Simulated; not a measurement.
# BaZnPF: which shell does photoemission see at 21.2 and 150 eV? (PBE)

The valence band of BaZnPF mixes several shells. Work out by hand which one leads the spectrum's area at each photon energy.

Filled states come from the projected DOS of the program (PBE, plane waves); cross sections σ and asymmetry parameters β are those of free atoms in a Dirac–Hartree–Slater calculation. A shell's area is states × σ × angular factor, which is 1 − β·P₂(cos θ)/2 for unpolarised light, with θ = 90° from the beam and P₂ = -0.500.

**At 21.2 eV** (states counted from 11.2 eV below the zero; other shells add 0.7 to the products' sum of 39):

```
shell  filled states a cell  cross section (Mb an electron)     β  angular factor  product  share by hand (%)  share in the simulated spectrum (%)
Zn 3d                 19.94                           0.394  0.01            1.00     7.88                 20                                   20
 P 3p                  9.40                           0.396  1.63            1.41     5.24                 13                                   13
 F 2p                 11.28                            2.03  0.40            1.10     25.1                 65                                   65
```

**At 150 eV** (states counted from 29.1 eV below the zero; other shells add 1.9 to the products' sum of 17.4):

| shell | filled states a cell | cross section (Mb an electron) | β | angular factor | product | share by hand (%) | share in the simulated spectrum (%) |
| --- | --- | --- | --- | --- | --- | --- | --- |
| Zn 3d | 19.94 | 0.509 | 0.83 | 1.21 | 12.3 | 70 | 71 |
| P 3p | 9.55 | 0.052 | 1.60 | 1.40 | 0.696 | 4 | 4 |
| F 2p | 11.66 | 0.157 | 1.49 | 1.37 | 2.51 | 14 | 14 |

F 2p leads at 21.2 eV and Zn 3d at 150 eV. Between the two energies σ of F 2p changes by a factor 0.077 and that of Zn 3d by 1.3, so their ratio moves 17-fold in favour of the second. The simulated spectrum uses the same rule on the energy-resolved DOS, so the two share columns agree within a few points.

Only crystals where the two columns agree within 4 points and the lead is clear are worked in this form. Free-atom cross sections ignore the solid's final states, no escape depth or background enters, and the count of states a shell hangs on the projection.

The run (SCF, bands and DOS, PBE, BaZnPF, 8 atoms, k-mesh 6×6×4, cutoff 420 eV, dense mesh 10×10×6) took 53 s on 2 threads of AMD EPYC 7R43 (Zen 3), shared host.

[Logs are printed without paths, hosts, clocks, repeated set-up lines and the standing remarks that a program may print on its own settings, such as how far it seeks lower states.]
